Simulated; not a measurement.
# SrMgF4 (Cmc2_1): the host for defect calculations, part 3 of 3

Aim: the runs on the perfect crystal SrMgF4 (Cmc2_1) that a defect calculation needs first.

Plane-wave PAW DFT, PBEsol; single point of the host's primitive cell on a dense mesh (the session's first sound run).

So far: The structure; Primitive cell on a dense mesh; Self-consistent run; Defect free supercell relaxed from its symmetric sites.

### Step 5. Defect free supercell relaxed from displaced atoms

This step: plane-wave PAW DFT, PBEsol; relaxation of the defect-free supercell from random displacements, a test of the host's stability.

Input file pristine.rattled/input.yaml:

```yaml
crystal:
  lattice:
    - [7.8590821163, 0.0, 0.0]
    - [0.0, 0.0, -11.2108873891]
    - [-1.9647705291, 7.240989046, 0.0]
  atoms:
    - { symbol: Sr, position: [0.3298903996, 0.4803588708, 0.3195615986] }
    - { symbol: Sr, position: [0.1701096004, 0.2303588708, 0.6804384014] }
    - { symbol: Mg, position: [0.0419932118, 0.2025373456, 0.1679728471] }
    - { symbol: Mg, position: [0.4580067882, 0.4525373456, 0.8320271529] }
    - { symbol: F, position: [0.0806917875, 0.345915896, 0.32276715] }
    - { symbol: F, position: [0.4193082125, 0.095915896, 0.67723285] }
    - { symbol: F, position: [0.4823765501, 0.2831784404, 0.9295062003] }
    - { symbol: F, position: [0.0176234499, 0.0331784404, 0.0704937997] }
    - { symbol: F, position: [0.101067264, 0.1063861089, 0.4042690559] }
    - { symbol: F, position: [0.398932736, 0.3563861089, 0.5957309441] }
    - { symbol: F, position: [0.2929141262, 0.1901328384, 0.1716565046] }
    - { symbol: F, position: [0.2070858738, 0.4401328384, 0.8283434954] }
    - { symbol: Sr, position: [0.3298903996, 0.9803588708, 0.3195615986] }
    - { symbol: Sr, position: [0.1701096004, 0.7303588707, 0.6804384014] }
    - { symbol: Mg, position: [0.0419932118, 0.7025373456, 0.1679728471] }
    - { symbol: Mg, position: [0.4580067882, 0.9525373456, 0.8320271529] }
    - { symbol: F, position: [0.0806917875, 0.845915896, 0.32276715] }
    - { symbol: F, position: [0.4193082125, 0.595915896, 0.67723285] }
    - { symbol: F, position: [0.4823765501, 0.7831784404, 0.9295062003] }
    - { symbol: F, position: [0.0176234499, 0.5331784404, 0.0704937997] }
    - { symbol: F, position: [0.101067264, 0.6063861089, 0.4042690559] }
    - { symbol: F, position: [0.398932736, 0.8563861089, 0.5957309441] }
    - { symbol: F, position: [0.2929141262, 0.6901328384, 0.1716565046] }
    - { symbol: F, position: [0.2070858738, 0.9401328384, 0.8283434954] }
    - { symbol: Sr, position: [0.8298903996, 0.4803588708, 0.3195615986] }
    - { symbol: Sr, position: [0.6701096004, 0.2303588708, 0.6804384014] }
    - { symbol: Mg, position: [0.5419932118, 0.2025373456, 0.1679728471] }
    - { symbol: Mg, position: [0.9580067882, 0.4525373456, 0.8320271529] }
    - { symbol: F, position: [0.5806917875, 0.345915896, 0.32276715] }
    - { symbol: F, position: [0.9193082125, 0.095915896, 0.67723285] }
    - { symbol: F, position: [0.9823765501, 0.2831784404, 0.9295062003] }
    - { symbol: F, position: [0.5176234499, 0.0331784404, 0.0704937997] }
    - { symbol: F, position: [0.601067264, 0.1063861089, 0.4042690559] }
    - { symbol: F, position: [0.898932736, 0.3563861089, 0.5957309441] }
    - { symbol: F, position: [0.7929141262, 0.1901328384, 0.1716565046] }
    - { symbol: F, position: [0.7070858738, 0.4401328384, 0.8283434954] }
    - { symbol: Sr, position: [0.8298903996, 0.9803588708, 0.3195615986] }
    - { symbol: Sr, position: [0.6701096004, 0.7303588707, 0.6804384014] }
    - { symbol: Mg, position: [0.5419932118, 0.7025373456, 0.1679728471] }
    - { symbol: Mg, position: [0.9580067882, 0.9525373456, 0.8320271529] }
    - { symbol: F, position: [0.5806917875, 0.845915896, 0.32276715] }
    - { symbol: F, position: [0.9193082125, 0.595915896, 0.67723285] }
    - { symbol: F, position: [0.9823765501, 0.7831784404, 0.9295062003] }
    - { symbol: F, position: [0.5176234499, 0.5331784404, 0.0704937997] }
    - { symbol: F, position: [0.601067264, 0.6063861089, 0.4042690559] }
    - { symbol: F, position: [0.898932736, 0.8563861089, 0.5957309441] }
    - { symbol: F, position: [0.7929141262, 0.6901328384, 0.1716565046] }
    - { symbol: F, position: [0.7070858738, 0.9401328384, 0.8283434954] }
basis:
  ecutwfc: 420
  xc_grid: 2
hamiltonian:
  xc: pbesol
kpoints:
  mp_grid: { grid: [1, 1, 1] }
scf:
  occupations: { method: fermi_dirac, width: 0.01 }
  max_iter: 80
output:
  forces: true
relax:
  f_tol: 0.01
  max_steps: 120
  random_displacement: { amplitude: 0.08, seed: 57 }
checkpoint:
  write: "../pristine.rattled.run"
  compress: false
  write_wavefunctions: false
  write_every: 100000
```

Command:

```bash
$ dft run input.yaml --threads 4 --pin off --max-ram 7536MiB --backend cpu --events-out ev --progress --plain --runs-dir out
```

Numbers of over 12 decimals in the logs are rounded to 6 here.

Log:

```text
[...]
Crystal: 48 atoms, lattice volume = 637.984 Å³
Basis set: ecut = 420 eV, 12475 PW (Γ), exchange–correlation on 108×150×108 points (8 copies of the dense FFT grid, shifted against one another)
Bands: 240, of which v1, the nominal top of the filled ones, is band 192 counted from 1 (191 counted from 0)
Symmetry: 1 space group operations
k-points: 1
[...]
SCF iter   1: F=—  HF=-68936.274314 eV  |F-HF|=—  |Δ(HF+E_count)|=         —  Δρ=1.37e-2  dr2=7.16e-1  ethr=1.77e-3  ⟨swp⟩=8.0  Hψ=1158  notcnv=0  defer=9
[...]
SCF iter   7: F=-68936.084587 eV  HF=-68936.084587 eV  |F-HF|=4.51e-8  |Δ(HF+E_count)|=   3.43e-6  Δρ=7.31e-6  dr2=2.69e-7  ethr=6.51e-10  ⟨swp⟩=4.0  Hψ=788  notcnv=0
SCF 1 converged in 7 iterations: F = -68936.084587 eV  dr2 = 2.69e-7
[...]
relax step   1: F+E_penalty+E_count = -68936.08458740 eV  Δ(F+E_penalty+E_count) = +0.000e0 eV  max|allowed force component| = 1.508e0 eV/Å  Δτ_max = 0.0000 Å  (7 SCF iters, dr2 threshold 2.50e-6 eV, accepted)
[...]
relax step   2: F+E_penalty+E_count = -68936.74484714 eV  Δ(F+E_penalty+E_count) = -6.603e-1 eV  max|allowed force component| = 1.203e0 eV/Å  Δτ_max = 0.1489 Å  (7 SCF iters, dr2 threshold 1.00e-4 eV, accepted)
relax step   3: F+E_penalty+E_count = -68937.26222890 eV  Δ(F+E_penalty+E_count) = -5.174e-1 eV  max|allowed force component| = 2.947e-2 eV/Å  Δτ_max = 0.0949 Å  (6 SCF iters, dr2 threshold 9.04e-5 eV, accepted)
relax step   4: F+E_penalty+E_count = -68937.26223306 eV  Δ(F+E_penalty+E_count) = -4.157e-6 eV  max|allowed force component| = 2.940e-2 eV/Å  Δτ_max = 0.0000 Å  (4 SCF iters, accepted)
relax step   5: F+E_penalty+E_count = -68937.26471349 eV  Δ(F+E_penalty+E_count) = -2.480e-3 eV  max|allowed force component| = 1.685e-2 eV/Å  Δτ_max = 0.0222 Å  (8 SCF iters, accepted)
SCF iter   1: F=—  HF=-68937.265659 eV  |F-HF|=—  |Δ(HF+E_count)|=         —  Δρ=4.86e-4  dr2=8.70e-4  ethr=2.91e-6  ⟨swp⟩=4.0  Hψ=431  notcnv=0  defer=41
[...]
SCF iter   5: F=-68937.264915 eV  HF=-68937.264915 eV  |F-HF|=8.43e-8  |Δ(HF+E_count)|=   3.26e-7  Δρ=4.44e-6  dr2=9.88e-8  ethr=2.60e-11  ⟨swp⟩=3.0  Hψ=946  notcnv=0
SCF 6 converged in 5 iterations: F = -68937.264915 eV  dr2 = 9.88e-8
relax step   6: F+E_penalty+E_count = -68937.26491522 eV  Δ(F+E_penalty+E_count) = -2.017e-4 eV  max|allowed force component| = 6.709e-3 eV/Å  Δτ_max = 0.0072 Å  (5 SCF iters, accepted)
SCF converged after 5 iterations
Free energy (F): -68937.264915 eV
[...]
Internal energy: -68937.264915 eV  (E = F + TS)
E sigma→0 (E₀):  -68937.264915 eV
Fermi energy:    6.380309 eV
[...]
--- Forces (eV/Å), atoms counted from 1 ---
  atom   1  Sr    -0.00382599    -0.00135589     0.00065474
  atom   2  Sr     0.00203364     0.00192347     0.00177875
  atom   3  Mg    -0.00051490    -0.00014583     0.00007970
  atom   4  Mg     0.00201845     0.00078355     0.00019444
  atom   5  F      0.00201168     0.00047151    -0.00045286
  atom   6  F     -0.00209614    -0.00053274    -0.00030049
  atom   7  F     -0.00038378     0.00041055    -0.00046627
  atom   8  F      0.00007849     0.00010331    -0.00021661
  atom   9  F      0.00220935     0.00042909    -0.00033182
  atom  10  F     -0.00126766     0.00016281    -0.00057196
  atom  11  F     -0.00002904     0.00015375     0.00038788
  atom  12  F      0.00015183     0.00043695    -0.00041649
  atom  13  Sr    -0.00080166    -0.00143296    -0.00036860
  atom  14  Sr     0.00434076    -0.00040361    -0.00056500
  atom  15  Mg    -0.00194095    -0.00098063    -0.00037193
  atom  16  Mg     0.00001924     0.00065856    -0.00007216
  atom  17  F      0.00152352     0.00067403    -0.00000856
  atom  18  F     -0.00178614     0.00044846     0.00013610
  atom  19  F     -0.00084416    -0.00043467    -0.00104503
  atom  20  F      0.00108486    -0.00035965    -0.00078277
  atom  21  F      0.00398748     0.00042419    -0.00078743
  atom  22  F     -0.00652250     0.00044936     0.00132366
  atom  23  F     -0.00110509    -0.00057748    -0.00024191
  atom  24  F      0.00090974    -0.00019748     0.00070865
  atom  25  Sr    -0.00344870    -0.00008779     0.00033701
  atom  26  Sr     0.00204379     0.00033579    -0.00105107
  atom  27  Mg     0.00060060     0.00022554     0.00104500
  atom  28  Mg    -0.00193927     0.00111320     0.00102912
  atom  29  F      0.00212863     0.00224466    -0.00076450
  atom  30  F     -0.00116713    -0.00110206    -0.00099035
  atom  31  F      0.00011423    -0.00169571     0.00000000
  atom  32  F      0.00056898     0.00038876     0.00060580
  atom  33  F      0.00145205    -0.00026980     0.00017232
  atom  34  F     -0.00534932    -0.00042445    -0.00033493
  atom  35  F     -0.00050328     0.00032883    -0.00026629
  atom  36  F      0.00062739    -0.00156124    -0.00015903
  atom  37  Sr    -0.00140498    -0.00158512    -0.00064176
  atom  38  Sr     0.00304001    -0.00008422     0.00130129
  atom  39  Mg     0.00206378    -0.00110322     0.00075451
  atom  40  Mg    -0.00064364     0.00064730     0.00107116
  atom  41  F      0.00187335    -0.00012628    -0.00014625
  atom  42  F     -0.00308229    -0.00155517     0.00097918
  atom  43  F     -0.00044467    -0.00173743    -0.00008362
  atom  44  F     -0.00025871     0.00164922     0.00009552
  atom  45  F      0.00670866     0.00210535    -0.00119403
  atom  46  F     -0.00260084    -0.00007239     0.00006679
  atom  47  F     -0.00133442     0.00138321    -0.00012023
  atom  48  F      0.00167436    -0.00004538    -0.00000611
  max |Σ_I F_I| component: 8.03e-5 eV/Å
--- Relaxed structure (6 steps of the walk, 6 accepted, 0 SCFs on fresh bases) ---
  F+E_penalty+E_count = -68937.26491522 eV   max|allowed force component| = 6.709e-3 eV/Å
  atoms:
    - { symbol: Sr, position: [0.330640, 0.479955, 0.320552] }
    - { symbol: Sr, position: [0.171364, 0.228827, 0.682061] }
    - { symbol: Mg, position: [0.042841, 0.201610, 0.168244] }
    - { symbol: Mg, position: [0.458448, 0.451631, 0.832312] }
    - { symbol: F, position: [0.081760, 0.344952, 0.322381] }
    - { symbol: F, position: [0.421182, 0.095035, 0.678185] }
    - { symbol: F, position: [0.484811, 0.282168, 0.929709] }
    - { symbol: F, position: [0.018326, 0.031887, 0.071341] }
    - { symbol: F, position: [0.103112, 0.105915, 0.405069] }
    - { symbol: F, position: [0.398808, 0.355707, 0.595951] }
    - { symbol: F, position: [0.293044, 0.188982, 0.169382] }
    - { symbol: F, position: [0.208248, 0.437973, 0.830104] }
    - { symbol: Sr, position: [0.330414, 0.979110, 0.318744] }
    - { symbol: Sr, position: [0.170659, 0.730268, 0.679827] }
    - { symbol: Mg, position: [0.042847, 0.701593, 0.168341] }
    - { symbol: Mg, position: [0.458972, 0.951602, 0.832273] }
    - { symbol: F, position: [0.081073, 0.844596, 0.324171] }
    - { symbol: F, position: [0.419088, 0.594559, 0.676461] }
    - { symbol: F, position: [0.480809, 0.781679, 0.929011] }
    - { symbol: F, position: [0.019205, 0.531933, 0.071149] }
    - { symbol: F, position: [0.100792, 0.605741, 0.404657] }
    - { symbol: F, position: [0.400424, 0.856001, 0.595498] }
    - { symbol: F, position: [0.294207, 0.689433, 0.174048] }
    - { symbol: F, position: [0.207600, 0.940446, 0.827614] }
    - { symbol: Sr, position: [0.830253, 0.478967, 0.318132] }
    - { symbol: Sr, position: [0.670849, 0.230141, 0.680215] }
    - { symbol: Mg, position: [0.542709, 0.201617, 0.168159] }
    - { symbol: Mg, position: [0.959067, 0.451631, 0.832307] }
    - { symbol: F, position: [0.580978, 0.344750, 0.323468] }
    - { symbol: F, position: [0.919156, 0.094675, 0.676981] }
    - { symbol: F, position: [0.981274, 0.281788, 0.929156] }
    - { symbol: F, position: [0.518663, 0.032052, 0.070951] }
    - { symbol: F, position: [0.601332, 0.105883, 0.404630] }
    - { symbol: F, position: [0.899922, 0.356099, 0.595447] }
    - { symbol: F, position: [0.794007, 0.189359, 0.173140] }
    - { symbol: F, position: [0.707789, 0.440364, 0.828498] }
    - { symbol: Sr, position: [0.830496, 0.979848, 0.320249] }
    - { symbol: Sr, position: [0.671488, 0.728688, 0.682616] }
    - { symbol: Mg, position: [0.542754, 0.701649, 0.168251] }
    - { symbol: Mg, position: [0.958571, 0.951656, 0.832453] }
    - { symbol: F, position: [0.581757, 0.845106, 0.321965] }
    - { symbol: F, position: [0.921251, 0.595236, 0.678827] }
    - { symbol: F, position: [0.985396, 0.782322, 0.930081] }
    - { symbol: F, position: [0.517788, 0.532025, 0.071053] }
    - { symbol: F, position: [0.603449, 0.605965, 0.405049] }
    - { symbol: F, position: [0.898381, 0.855783, 0.596061] }
    - { symbol: F, position: [0.792875, 0.688901, 0.168550] }
    - { symbol: F, position: [0.708424, 0.937939, 0.830967] }
```

The job ended after 11 s (4 threads of Intel Xeon Platinum 8375C at 2.90GHz (Ice Lake), shared host; peak memory 0.83 GiB; 40 s of CPU time).

Relaxation path:

```csv
step,energy less that of the first step (eV),largest force component (eV/Å)
1,0.0000,1.5077
2,-0.6603,1.2029
3,-1.1776,0.0295
4,-1.1776,0.0294
5,-1.1801,0.0169
6,-1.1803,0.0067
```

The atoms that moved most (Å, from the sites as typed, ahead of the random displacement, the mean shift of all atoms taken out):

```
atom      dx      dy      dz  length
 F47   0.000  -0.025   0.004   0.025
 F48   0.000   0.017   0.014   0.022
 F19  -0.017  -0.006   0.007   0.019
 F11   0.000  -0.019   0.003   0.019
 F12   0.000   0.011   0.014   0.017
 F43   0.017   0.002  -0.001   0.017
Sr38   0.001   0.014   0.008   0.016
 F24   0.000  -0.007  -0.014   0.016
```

The relaxation ends 25 meV an atom lower than the displaced start, with a largest force component of 0.0067 eV/Å.

### Step 6. Results

| Property | Result |
| --- | --- |
| supercell relaxed in its symmetry less the displaced and relaxed one | 0.000 eV |
| energy an atom at the zone centre alone less that on the dense mesh | 0.003 eV |

What this shows: Step 5: The energy fell by 1.180 eV from the randomly displaced start; against the sites as typed, F47 ends farthest off, by 0.02 Å, once the mean shift is taken out. The displaced cell ends within 0.01 eV of the symmetric one relaxed in its symmetry, so no lower structure shows in this supercell. All at zero temperature.

[Logs are printed without paths, hosts, clocks, repeated set-up lines and the standing remarks that a program may print on its own settings, such as how far it seeks lower states.]

[Hosts, paths, dates, database ids (printed as entryN), source tags and the programs' standing remarks are cut or masked in the printed files.]

[Runs of the host that timed out are not shown.]

[For some hosts the program warned that the k-mesh of the response run may be too coarse for force constants and the static dielectric constant; such warnings are not always shown.]
